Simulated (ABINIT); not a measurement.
# Beyond one shot: TlCl (Pm-3m), part 2 of 3

Aim: iterate the self-energy on TlCl (Pm-3m) and follow the gap from cycle to cycle.

ABINIT 10.8.3; PBE and many-body steps on it, plane waves. Known limits of the many-body steps: not at the basis limit; no spin-orbit coupling; coarse k mesh.

So far. Step 5 (evGW0, cycle 1): Against G0W0 in ABINIT (4×4×4 mesh, 82 bands, screening to 130.6 eV, Godby-Needs plasmon pole), the gap moves by +0.267 eV. This first cycle still uses the starting levels; it takes the full correction, at all points of the mesh, and its linearised value is 3.218 eV. Step 6 (evGW0, cycle 2): Against the cycle before, the gap moves by −0.103 eV.

The database entry behind the starting cell differs from later determinations by our own check (0.1 to 0.3 % short, probably kX units), so it need not match the best structure at ambient conditions.

## (7) evGW0, cycle 3

Level of this step: evGW0 on PBE, plane waves, norm-conserving pseudopotentials (ABINIT).

Contents of run.abi:

```
acell 3*1.0 Angstrom
rprim 
  3.834000000000 0.000000000000 0.000000000000
  0.000000000000 3.834000000000 0.000000000000
  0.000000000000 0.000000000000 3.834000000000
ntypat 2
znucl 81 17
natom 2
typat 1 2
xred 
  0.000000000000 0.000000000000 0.000000000000
  0.500000000000 0.500000000000 0.500000000000
pp_dirpath "pseudos"
pseudos "Tl.upf, Cl.upf"
ecut 34
ngkpt 4 4 4
nshiftk 1
shiftk 0 0 0
kptopt 1
chksymbreak 0
istwfk *1
occopt 1
irdwfk 1
optdriver 4
nband 82
gwcalctyp 10
ecutsigx 34
symsigma 1
nkptgw 10
kptgw 
  0.0000000000 0.0000000000 0.0000000000
  0.2500000000 0.0000000000 0.0000000000
  0.5000000000 0.0000000000 0.0000000000
  0.2500000000 0.2500000000 0.0000000000
  0.5000000000 0.2500000000 0.0000000000
  0.5000000000 0.5000000000 0.0000000000
  0.2500000000 0.2500000000 0.2500000000
  0.5000000000 0.2500000000 0.2500000000
  0.5000000000 0.5000000000 0.2500000000
  0.5000000000 0.5000000000 0.5000000000
bdgw 
  11 20
  11 20
  11 20
  11 20
  11 20
  11 20
  11 20
  11 20
  11 20
  11 20
ecuteps 4.8
irdscr 1
ppmodel 1
irdqps 1
indata_prefix "in"
outdata_prefix "out"
tmpdata_prefix "tmp"
```

The run is started by

```sh
$ OMP_NUM_THREADS=1 mpirun -n 8 abinit run.abi > log
```

Log:

```text
.Version 10.8.3 of ABINIT. v10.8.2 released Aug 2026.

 Symmetries : space group Pm -3 m (#221); Bravais cP (primitive cubic)
[... echo of the input left out ...]
== DATASET  1 ==================================================================
-   mpi_nproc: 8, omp_nthreads: 1 (-1 if OMP is not activated)

--- !DatasetInfo
iteration_state: {dtset: 1, }
dimensions: {natom: 2, nkpt: 10, mband: 82, nsppol: 1, nspinor: 1, nspden: 1, mpw: 3695, }
cutoff_energies: {ecut:  34.0, pawecutdg:  -1.0, }
[...]
.  kptgw no:  3; Maximum DeltaE = (  -0.011   0.001) for band index: 10
[...]
.  kptgw no:  9; Maximum DeltaE = (  -0.007   0.001) for band index:  2
.  kptgw no: 10; Maximum DeltaE = (  -0.009   0.000) for band index:  2

== END DATASET(S) ==============================================================
================================================================================

 -outvars: echo values of variables after computation  --------
           etotal      0.0000000000E+00
            nband          82
             nkpt          10
          spgroup         221
 [... the other variables as echoed above ...]

 Calculation completed.
```

Elapsed: 38 s, on 8 MPI ranks of Arm Neoverse V2, shared host; peak memory 2.1 GiB.

This step gave:

```
quasiparticle gap on the mesh                         : 3.388 eV
gap of the density functional on the mesh             : 2.082 eV
k of the valence top                                  : 0.5, 0, 0
k of the conduction bottom                            : 0.5, 0, 0
least direct quasiparticle gap on the computed points : 3.388 eV
```

Against the cycle before, the gap moves by +0.006 eV.

## (8) Screening, 4×4×4 mesh, 82 bands, screening to 130.6 eV

This step: RPA screening on PBE, plane waves, norm-conserving pseudopotentials.

Contents of run.abi:

```
acell 3*1.0 Angstrom
rprim 
  3.834000000000 0.000000000000 0.000000000000
  0.000000000000 3.834000000000 0.000000000000
  0.000000000000 0.000000000000 3.834000000000
ntypat 2
znucl 81 17
natom 2
typat 1 2
xred 
  0.000000000000 0.000000000000 0.000000000000
  0.500000000000 0.500000000000 0.500000000000
pp_dirpath "pseudos"
pseudos "Tl.upf, Cl.upf"
ecut 34
ngkpt 4 4 4
nshiftk 1
shiftk 0 0 0
kptopt 1
chksymbreak 0
istwfk *1
occopt 1
irdwfk 1
optdriver 3
nband 82
ecuteps 4.8
inclvkb 2
awtr 1
symchi 1
gwcalctyp 10
mbpt_sciss 1.630 eV
nqptdm 1
qptdm 
  0 0 0
indata_prefix "in"
outdata_prefix "out"
tmpdata_prefix "tmp"
```

Log:

```text
.Version 10.8.3 of ABINIT. v10.8.2 released Aug 2026.

 Symmetries : space group Pm -3 m (#221); Bravais cP (primitive cubic)
[... echo of the input left out ...]
== DATASET  1 ==================================================================
-   mpi_nproc: 8, omp_nthreads: 1 (-1 if OMP is not activated)

--- !DatasetInfo
iteration_state: {dtset: 1, }
dimensions: {natom: 2, nkpt: 10, mband: 82, nsppol: 1, nspinor: 1, nspden: 1, mpw: 3695, }
cutoff_energies: {ecut:  34.0, pawecutdg:  -1.0, }
electrons: {nelect:   2.80000000E+01, charge:   0.00000000E+00, occopt:   1.00000000E+00, tsmear:   1.00000000E-02, }

 SCREENING: Calculation of the susceptibility and dielectric matrices

 Based on a program developped by R.W. Godby, V. Olevano, G. Onida, and L. Reining.
 Incorporated in ABINIT by V. Olevano, G.-M. Rignanese, and M. Torrent.
.Using double precision arithmetic ; gwpc =  8

[... cell and pseudopotentials left out ...]
--------------------------------------------------------------------------------

 ==== K-mesh for the wavefunctions ====
 Number of points in the irreducible wedge :    10
[... list of points left out ...]
 Together with 48 symmetry operations and time-reversal symmetry
 yields    64 points in the full Brillouin Zone.

 ==== Q-mesh for the screening function ====
 Number of points in the irreducible wedge :    10
[... list of points left out ...]
 Together with 48 symmetry operations and time-reversal symmetry
 yields    64 points in the full Brillouin Zone.

 setmesh: FFT mesh size selected  =    25x   25x   25
          total number of points  =        15625

 vcoul_init : cutoff-mode = AUXILIARY_FUNCTION
 q-points for optical limit:   1
     1)      0.000010    0.000020    0.000030

 Dielectric matrix will be calculated only for some
 selected q points provided by the user through the input variables
 nqptdm and qptdm

- screening: taking advantage of time-reversal symmetry
- Maximum band index for partially occupied states nbvw = 14
- Remaining bands to be divided among processors   nbcw = 68
- Number of bands treated by each node ~8

 rdqps: reading QP wavefunctions of the previous step
        looking for file in_QPS
 file not found, 1st iteration initialized with KS eigenelements

 screening : performing a first self-consistency
 update of the energies in W by a scissor operator
 applying a scissor operator of [eV] :   1.630

 Number of electrons calculated from density =   28.0000; Expected =   28.0000
 average of density, n =  0.073622
 r_s =    1.4801
 omega_plasma =   26.1733 [eV]

 calculating chi0 at frequencies [eV] :
  1    0.000000E+00    0.000000E+00
  2    0.000000E+00    2.617328E+01

--------------------------------------------------------------------------------
  q-point number  1        q = ( 0.000000, 0.000000, 0.000000) [r.l.u.]
--------------------------------------------------------------------------------
[... chi0 elements left out ...]
 For q-point:  0.000010 0.000020 0.000030
  dielectric constant =   4.4353
  dielectric constant without local fields =   5.1408

  Average fulfillment of the sum rule on Im[epsilon] for q-point    1 :     64.72  [%]
[... wings left out ...]
== END DATASET(S) ==============================================================
================================================================================

 -outvars: echo values of variables after computation  --------
           etotal      0.0000000000E+00
            nband          82
             nkpt          10
          spgroup         221
 [... the other variables as echoed above ...]

 Calculation completed.
```

Run time: 4.1 s. Hardware: 8 MPI ranks; peak memory 1 GiB.

This step gave:

```yaml
eps_infinity_with_local_fields_on_this_mesh_along_the_program_s_q_direction: 4.435
the_same_without_local_fields: 5.141
plasma_frequency: 26.17 eV
plane_waves_in_the_screening_matrix: 179
```

This screening uses the functional's bands under a rigid shift, the mean opening of the cycle before.

## (9) Screening, 4×4×4 mesh, 82 bands, screening to 130.6 eV

This step: RPA screening on PBE from quasiparticle energies, plane waves, norm-conserving pseudopotentials.

Edit run.abi of step 8 so:

```diff
@@ -29,7 +29,15 @@
 symchi 1
+irdqps 1
 gwcalctyp 10
-mbpt_sciss 1.630 eV
-nqptdm 1
+nqptdm 9
 qptdm 
-  0 0 0
+  0.2500000000 0.0000000000 0.0000000000
+  0.5000000000 0.0000000000 0.0000000000
+  0.2500000000 0.2500000000 0.0000000000
+  0.5000000000 0.2500000000 0.0000000000
+  0.5000000000 0.5000000000 0.0000000000
+  0.2500000000 0.2500000000 0.2500000000
+  0.5000000000 0.2500000000 0.2500000000
+  0.5000000000 0.5000000000 0.2500000000
+  0.5000000000 0.5000000000 0.5000000000
 indata_prefix "in"
```

Contents of mrgscr.stdin:

```
2
merged
q0_SCR
out_SCR
1
```

The run is started by

```sh
$ OMP_NUM_THREADS=1 mpirun -n 8 abinit run.abi > log; mrgscr < mrgscr.stdin
```

Log:

```text
.Version 10.8.3 of ABINIT. v10.8.2 released Aug 2026.

 Symmetries : space group Pm -3 m (#221); Bravais cP (primitive cubic)
[... echo of the input left out ...]
== DATASET  1 ==================================================================
-   mpi_nproc: 8, omp_nthreads: 1 (-1 if OMP is not activated)

--- !DatasetInfo
iteration_state: {dtset: 1, }
dimensions: {natom: 2, nkpt: 10, mband: 82, nsppol: 1, nspinor: 1, nspden: 1, mpw: 3695, }
cutoff_energies: {ecut:  34.0, pawecutdg:  -1.0, }
[...]
q-point number  1        q = ( 0.250000, 0.000000, 0.000000) [r.l.u.]
--------------------------------------------------------------------------------
[... chi0 elements left out ...]
  Average fulfillment of the sum rule on Im[epsilon] for q-point    2 :     83.46  [%]

--------------------------------------------------------------------------------
  q-point number  2        q = ( 0.500000, 0.000000, 0.000000) [r.l.u.]
--------------------------------------------------------------------------------
[... chi0 elements left out ...]
  Average fulfillment of the sum rule on Im[epsilon] for q-point    3 :     75.32  [%]

 [... 7 further q-points ...]
```

The job ended after 8.7 s (8 MPI ranks; peak memory 1.1 GiB; 69 s of CPU time).

Numbers from this step:

| Quantity | Value |
| --- | --- |
| plasma frequency | 26.17 eV |
| plane waves in the screening matrix | 179 |

This screening reads the quasiparticle levels of the cycle before.

## (10) evGW, cycle 1

This step: evGW on PBE, plane waves, norm-conserving pseudopotentials.

Edit run.abi of step 9 so:

```diff
@@ -23,12 +23,10 @@
 irdwfk 1
-optdriver 3
+optdriver 4
 nband 82
-ecuteps 4.8
-inclvkb 2
-awtr 1
-symchi 1
-irdqps 1
 gwcalctyp 10
-nqptdm 9
-qptdm 
+ecutsigx 34
+symsigma 1
+nkptgw 10
+kptgw 
+  0.0000000000 0.0000000000 0.0000000000
   0.2500000000 0.0000000000 0.0000000000
@@ -42,2 +40,17 @@
   0.5000000000 0.5000000000 0.5000000000
+bdgw 
+  11 20
+  11 20
+  11 20
+  11 20
+  11 20
+  11 20
+  11 20
+  11 20
+  11 20
+  11 20
+ecuteps 4.8
+irdscr 1
+ppmodel 1
+irdqps 1
 indata_prefix "in"
```

The run is started by

```sh
$ OMP_NUM_THREADS=1 mpirun -n 8 abinit run.abi > log
```

Log:

```text
.Version 10.8.3 of ABINIT. v10.8.2 released Aug 2026.

 Symmetries : space group Pm -3 m (#221); Bravais cP (primitive cubic)
[... echo of the input left out ...]
== DATASET  1 ==================================================================
-   mpi_nproc: 8, omp_nthreads: 1 (-1 if OMP is not activated)

--- !DatasetInfo
iteration_state: {dtset: 1, }
dimensions: {natom: 2, nkpt: 10, mband: 82, nsppol: 1, nspinor: 1, nspden: 1, mpw: 3695, }
cutoff_energies: {ecut:  34.0, pawecutdg:  -1.0, }
[...]
.  kptgw no:  3; Maximum DeltaE = (   0.199   0.000) for band index:  9
[...]
.  kptgw no:  9; Maximum DeltaE = (   0.194   0.002) for band index:  9
.  kptgw no: 10; Maximum DeltaE = (   0.203  -0.000) for band index:  8

== END DATASET(S) ==============================================================
================================================================================

 -outvars: echo values of variables after computation  --------
           etotal      0.0000000000E+00
            nband          82
             nkpt          10
          spgroup         221
 [... the other variables as echoed above ...]

 Calculation completed.
```

Run time: 38 s. Hardware: 8 MPI ranks; peak memory 2.1 GiB.

This step gave:

- quasiparticle gap on the mesh: 3.716 eV
- gap of the density functional on the mesh: 2.082 eV
- k of the valence top: 0.5, 0, 0
- k of the conduction bottom: 0.5, 0, 0
- least direct quasiparticle gap on the computed points: 3.716 eV

Against G0W0 in ABINIT (4×4×4 mesh, 82 bands, screening to 130.6 eV, Godby-Needs plasmon pole), the gap moves by +0.498 eV.

## (11) Screening, 4×4×4 mesh, 82 bands, screening to 130.6 eV

This step: RPA screening on PBE, plane waves, norm-conserving pseudopotentials.

Contents of run.abi:

```
acell 3*1.0 Angstrom
rprim 
  3.834000000000 0.000000000000 0.000000000000
  0.000000000000 3.834000000000 0.000000000000
  0.000000000000 0.000000000000 3.834000000000
ntypat 2
znucl 81 17
natom 2
typat 1 2
xred 
  0.000000000000 0.000000000000 0.000000000000
  0.500000000000 0.500000000000 0.500000000000
pp_dirpath "pseudos"
pseudos "Tl.upf, Cl.upf"
ecut 34
ngkpt 4 4 4
nshiftk 1
shiftk 0 0 0
kptopt 1
chksymbreak 0
istwfk *1
occopt 1
irdwfk 1
optdriver 3
nband 82
ecuteps 4.8
inclvkb 2
awtr 1
symchi 1
gwcalctyp 10
mbpt_sciss 2.006 eV
nqptdm 1
qptdm 
  0 0 0
indata_prefix "in"
outdata_prefix "out"
tmpdata_prefix "tmp"
```

Log:

```text
.Version 10.8.3 of ABINIT. v10.8.2 released Aug 2026.

 Symmetries : space group Pm -3 m (#221); Bravais cP (primitive cubic)
[... echo of the input left out ...]
== DATASET  1 ==================================================================
-   mpi_nproc: 8, omp_nthreads: 1 (-1 if OMP is not activated)

--- !DatasetInfo
iteration_state: {dtset: 1, }
dimensions: {natom: 2, nkpt: 10, mband: 82, nsppol: 1, nspinor: 1, nspden: 1, mpw: 3695, }
cutoff_energies: {ecut:  34.0, pawecutdg:  -1.0, }
[...]
[... chi0 elements left out ...]
 For q-point:  0.000010 0.000020 0.000030
  dielectric constant =   4.2694
  dielectric constant without local fields =   4.9369

  Average fulfillment of the sum rule on Im[epsilon] for q-point    1 :     65.42  [%]
[... wings left out ...]
== END DATASET(S) ==============================================================
================================================================================

 -outvars: echo values of variables after computation  --------
           etotal      0.0000000000E+00
            nband          82
             nkpt          10
          spgroup         221
 [... the other variables as echoed above ...]

 Calculation completed.
```

It took 4 s on 8 MPI ranks; peak memory 1 GiB.

Numbers from this step:

```
ε∞ with local fields, on this mesh, along the program's q direction : 4.269
the same without local fields                                       : 4.937
plasma frequency                                                    : 26.17 eV
plane waves in the screening matrix                                 : 179
```

This screening uses the functional's bands under a rigid shift, the mean opening of the cycle before.

## (12) Screening, 4×4×4 mesh, 82 bands, screening to 130.6 eV

This step: RPA screening on PBE from quasiparticle energies, plane waves, norm-conserving pseudopotentials.

Edit run.abi of step 11 so:

```diff
@@ -29,7 +29,15 @@
 symchi 1
+irdqps 1
 gwcalctyp 10
-mbpt_sciss 2.006 eV
-nqptdm 1
+nqptdm 9
 qptdm 
-  0 0 0
+  0.2500000000 0.0000000000 0.0000000000
+  0.5000000000 0.0000000000 0.0000000000
+  0.2500000000 0.2500000000 0.0000000000
+  0.5000000000 0.2500000000 0.0000000000
+  0.5000000000 0.5000000000 0.0000000000
+  0.2500000000 0.2500000000 0.2500000000
+  0.5000000000 0.2500000000 0.2500000000
+  0.5000000000 0.5000000000 0.2500000000
+  0.5000000000 0.5000000000 0.5000000000
 indata_prefix "in"
```

mrgscr.stdin is that of step 9.

The run is started by

```sh
$ OMP_NUM_THREADS=1 mpirun -n 8 abinit run.abi > log; mrgscr < mrgscr.stdin
```

Log:

```text
.Version 10.8.3 of ABINIT. v10.8.2 released Aug 2026.

 Symmetries : space group Pm -3 m (#221); Bravais cP (primitive cubic)
[... echo of the input left out ...]
== DATASET  1 ==================================================================
-   mpi_nproc: 8, omp_nthreads: 1 (-1 if OMP is not activated)

--- !DatasetInfo
iteration_state: {dtset: 1, }
dimensions: {natom: 2, nkpt: 10, mband: 82, nsppol: 1, nspinor: 1, nspden: 1, mpw: 3695, }
cutoff_energies: {ecut:  34.0, pawecutdg:  -1.0, }
[...]
q-point number  1        q = ( 0.250000, 0.000000, 0.000000) [r.l.u.]
--------------------------------------------------------------------------------
[... chi0 elements left out ...]
  Average fulfillment of the sum rule on Im[epsilon] for q-point    2 :     84.56  [%]

--------------------------------------------------------------------------------
  q-point number  2        q = ( 0.500000, 0.000000, 0.000000) [r.l.u.]
--------------------------------------------------------------------------------
[... chi0 elements left out ...]
  Average fulfillment of the sum rule on Im[epsilon] for q-point    3 :     76.01  [%]

 [... 7 further q-points ...]
```

The job ended after 8.7 s (8 MPI ranks; peak memory 1.1 GiB; 69 s of CPU time).

This step gave:

```
plasma frequency                    : 26.17 eV
plane waves in the screening matrix : 179
```

This screening reads the quasiparticle levels of the cycle before.

## (13) evGW, cycle 2

This step: evGW on PBE, plane waves, norm-conserving pseudopotentials.

Edit run.abi of step 12 so:

```diff
@@ -23,12 +23,10 @@
 irdwfk 1
-optdriver 3
+optdriver 4
 nband 82
-ecuteps 4.8
-inclvkb 2
-awtr 1
-symchi 1
-irdqps 1
 gwcalctyp 10
-nqptdm 9
-qptdm 
+ecutsigx 34
+symsigma 1
+nkptgw 10
+kptgw 
+  0.0000000000 0.0000000000 0.0000000000
   0.2500000000 0.0000000000 0.0000000000
@@ -42,2 +40,17 @@
   0.5000000000 0.5000000000 0.5000000000
+bdgw 
+  11 20
+  11 20
+  11 20
+  11 20
+  11 20
+  11 20
+  11 20
+  11 20
+  11 20
+  11 20
+ecuteps 4.8
+irdscr 1
+ppmodel 1
+irdqps 1
 indata_prefix "in"
```

The run is started by

```sh
$ OMP_NUM_THREADS=1 mpirun -n 8 abinit run.abi > log
```

Log:

```text
.Version 10.8.3 of ABINIT. v10.8.2 released Aug 2026.

 Symmetries : space group Pm -3 m (#221); Bravais cP (primitive cubic)
[... echo of the input left out ...]
== DATASET  1 ==================================================================
-   mpi_nproc: 8, omp_nthreads: 1 (-1 if OMP is not activated)

--- !DatasetInfo
iteration_state: {dtset: 1, }
dimensions: {natom: 2, nkpt: 10, mband: 82, nsppol: 1, nspinor: 1, nspden: 1, mpw: 3695, }
cutoff_energies: {ecut:  34.0, pawecutdg:  -1.0, }
[...]
.  kptgw no:  3; Maximum DeltaE = (  -0.025  -0.000) for band index:  1
[...]
.  kptgw no:  9; Maximum DeltaE = (  -0.025   0.000) for band index:  2
.  kptgw no: 10; Maximum DeltaE = (   0.018  -0.001) for band index:  9

== END DATASET(S) ==============================================================
================================================================================

 -outvars: echo values of variables after computation  --------
           etotal      0.0000000000E+00
            nband          82
             nkpt          10
          spgroup         221
 [... the other variables as echoed above ...]

 Calculation completed.
```

The job ended after 38 s (8 MPI ranks; peak memory 2.1 GiB).

Numbers from this step:

- quasiparticle gap on the mesh: 3.758 eV
- gap of the density functional on the mesh: 2.082 eV
- k of the valence top: 0.5, 0, 0
- k of the conduction bottom: 0.5, 0, 0
- least direct quasiparticle gap on the computed points: 3.758 eV

Against the cycle before, the gap moves by +0.042 eV.

## (14) Screening, 4×4×4 mesh, 82 bands, screening to 130.6 eV

This step: RPA screening on PBE, plane waves, norm-conserving pseudopotentials.

Contents of run.abi:

```
acell 3*1.0 Angstrom
rprim 
  3.834000000000 0.000000000000 0.000000000000
  0.000000000000 3.834000000000 0.000000000000
  0.000000000000 0.000000000000 3.834000000000
ntypat 2
znucl 81 17
natom 2
typat 1 2
xred 
  0.000000000000 0.000000000000 0.000000000000
  0.500000000000 0.500000000000 0.500000000000
pp_dirpath "pseudos"
pseudos "Tl.upf, Cl.upf"
ecut 34
ngkpt 4 4 4
nshiftk 1
shiftk 0 0 0
kptopt 1
chksymbreak 0
istwfk *1
occopt 1
irdwfk 1
optdriver 3
nband 82
ecuteps 4.8
inclvkb 2
awtr 1
symchi 1
gwcalctyp 10
mbpt_sciss 2.052 eV
nqptdm 1
qptdm 
  0 0 0
indata_prefix "in"
outdata_prefix "out"
tmpdata_prefix "tmp"
```

Log:

```text
.Version 10.8.3 of ABINIT. v10.8.2 released Aug 2026.

 Symmetries : space group Pm -3 m (#221); Bravais cP (primitive cubic)
[... echo of the input left out ...]
== DATASET  1 ==================================================================
-   mpi_nproc: 8, omp_nthreads: 1 (-1 if OMP is not activated)

--- !DatasetInfo
iteration_state: {dtset: 1, }
dimensions: {natom: 2, nkpt: 10, mband: 82, nsppol: 1, nspinor: 1, nspden: 1, mpw: 3695, }
cutoff_energies: {ecut:  34.0, pawecutdg:  -1.0, }
[...]
[... chi0 elements left out ...]
 For q-point:  0.000010 0.000020 0.000030
  dielectric constant =   4.2504
  dielectric constant without local fields =   4.9136

  Average fulfillment of the sum rule on Im[epsilon] for q-point    1 :     65.51  [%]
[... wings left out ...]
== END DATASET(S) ==============================================================
================================================================================

 -outvars: echo values of variables after computation  --------
           etotal      0.0000000000E+00
            nband          82
             nkpt          10
          spgroup         221
 [... the other variables as echoed above ...]

 Calculation completed.
```

Wall time 4.1 s (8 MPI ranks); peak memory 1 GiB.

Numbers from this step:

```
ε∞ with local fields, on this mesh, along the program's q direction : 4.250
the same without local fields                                       : 4.914
plasma frequency                                                    : 26.17 eV
plane waves in the screening matrix                                 : 179
```

This screening uses the functional's bands under a rigid shift, the mean opening of the cycle before.

(Continued in part 3 of 3.)

[Paths, hosts, dates, memory and timing lines, banners, echoed tables and standing remarks are left out of the program output.]

[Logs are printed without paths, hosts, clocks, repeated set-up lines and the standing remarks that a program may print on its own settings, such as how far it seeks lower states.]

[Runs of the session that timed out or met a known fault of the program may be left out.]

[Hosts, paths, dates, database ids (printed as entryN), source tags and the programs' standing remarks are cut or masked in the printed files.]

[G0W0 gaps are taken among the corrected bands and points alone; a level outside them can change the order at an edge.]

[Where the unnamed code stands beside ABINIT at settings called matched, ABINIT's density can come from a denser mesh and the files from another edition; pairs whose starting gaps differed by over 0.03 eV were left out, so agreement reads better than it is.]
